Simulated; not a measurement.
Entries from a set of simulations; values are calculated unless marked as measured.

```xyz
5
Lattice="4.191 0.000 0.000 0.000 4.191 0.000 0.000 0.000 4.191" Properties=species:S:1:pos:R:3 pbc="T T T" subject="BaZrO3 (Pm-3m): band gap by G0W0 on HSE06" method="G0W0 on HSE06, plane waves, PAW (and 1 further level or step)" program="unnamed code" settings_of_one_run="cutoff 420 eV, 4×4×4 k-mesh, default PAW, empty bands 472, screening cutoff 200 eV, screening contour deformation, QP bands (v2, c2)" cost="2 runs, 46 s in all on 1 × NVIDIA H100 80GB HBM3 (shared by 3 runs) with 3 threads of AMD EPYC 7R13 (Zen 3), shared host (the runs of this entry)" notes="In doubt: masses and optical values from hybrid runs of this build are listed as unsure (in some of the runs), which bears on the screening that GW takes from such a start. The cell and positions come from the Crystallography Open Database and are kept as given unless a step says otherwise. Limits: no spin-orbit coupling." hse06_gap_over_mesh_and_listed_points="4.712 eV, from k = (0.500, 0.500, 0.500) to k = Γ" g0w0_hse06_gap_over_8_of_10_irreducible_mesh_points="5.316 eV, from k = (-0.500, -0.500, -0.500) to k = Γ" gw_settings="4×4×4 mesh, 472 empty bands, screening to 200 eV" known_limits="finite bands, screening cutoff and k mesh; no spin-orbit coupling in G0W0"
Ba    0.000    0.000    0.000
Zr    2.096    2.096    2.096
O     0.000    2.096    2.096
O     2.096    0.000    2.096
O     2.096    2.096    0.000
```

[Paths, hosts, dates, memory and timing lines, banners, echoed tables and standing remarks are left out of the program output.]

[Logs are printed without paths, hosts, clocks, repeated set-up lines and the standing remarks that a program may print on its own settings, such as how far it seeks lower states.]

[Runs of the session that timed out or met a known fault of the program may be left out.]

[Cells called generated may have been cut or substituted from an entry of the Crystallography Open Database or the Materials Project.]

[Hosts, paths, dates, database ids (printed as entryN), source tags and the programs' standing remarks are cut or masked in the printed files.]
